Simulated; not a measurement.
## Zr (P6_3/mmc, 2 atoms in the cell): energy less the reference against strain, fitted and tested on a withheld row

System: Zr (P6_3/mmc, 2 atoms in the cell), 2 Zr in the cell. From the study “Zr (P6_3/mmc, 2 atoms in the cell): modes against uniaxial strain along c”.

Method: DFT LDA, scalar-relativistic, plane waves, PAW; PAW set soft_1. Settings shared by all rows: cutoff 420 eV, 15×15×8 k-mesh. The PAW files were made for PBE; the program adapts parts of them to the functional of the run, but their partial waves stay those of PBE, an approximation that was not tested in this session. Only the zone centre was solved, so an instability at another wavevector cannot show here.

Stress is positive in compression; energies are extrapolated to zero smearing, and E0 is that at rest; the edges not held and the atoms are relaxed in each cell; all runs use 15×15×8 k points and Methfessel-Paxton smearing of 0.2 eV.

Results; the value marked ? is withheld:

| strain (%) | energy less the reference (meV/atom) |
| --- | --- |
| -4 | ? |
| -3 | 7.89 |
| -2 | 3.47 |
| -1 | 0.87 |
| 0 | 0.00 |
| 1 | 0.71 |
| 2 | 2.84 |
| 3 | 6.26 |
| 4 | 10.82 |

Q: Fit the rows given and predict the energy less the reference at strain = -4 %.

**Law.** Counted from rest, the energy starts with the square of the strain, and a cubic term holds the first anharmonic part. In symbols, E = c2 x² + c3 x³, x in %, with energy less the reference in meV/atom.

**Fit.** Least squares on 7 rows gives c2 = 0.79022 and c3 = -0.029191.

| strain (%) | computed | fit | computed − fit |
| --- | --- | --- | --- |
| -3 | 7.89 | 7.900 | -0.010 |
| -2 | 3.47 | 3.394 | 0.076 |
| -1 | 0.87 | 0.819 | 0.051 |
| 1 | 0.71 | 0.761 | -0.051 |
| 2 | 2.84 | 2.927 | -0.087 |
| 3 | 6.26 | 6.324 | -0.064 |
| 4 | 10.82 | 10.775 | 0.045 |

The cubic term is negative, so stretching costs less than compression of the same size.

**Prediction.** At strain = -4 % the law predicts 14.512 meV/atom. The computed value is 14.21 meV/atom, 0.302 below the prediction. The row lies beyond the fitted rows, so this is an extrapolation. The miss is 5.1 times the rms residual of the fit, 0.059.

So the prediction fails: the law follows the fitted rows but not this one.

Wall times in the study that this comes from, which may hold more runs than are used here (LDA, Zr, 2 atoms, k-mesh 15×15×8, cutoff 420 eV), all on 4 threads of Arm Neoverse V1, shared host:

| run | runs | wall time |
| --- | --- | --- |
| cell relaxation | 10 | 5.8 to 12 s each |
| DFPT phonons | 9 | 17 to 19 s each |

[Hosts, paths, dates, database ids (printed as entryN), source tags and the programs' standing remarks are cut or masked in the printed files.]
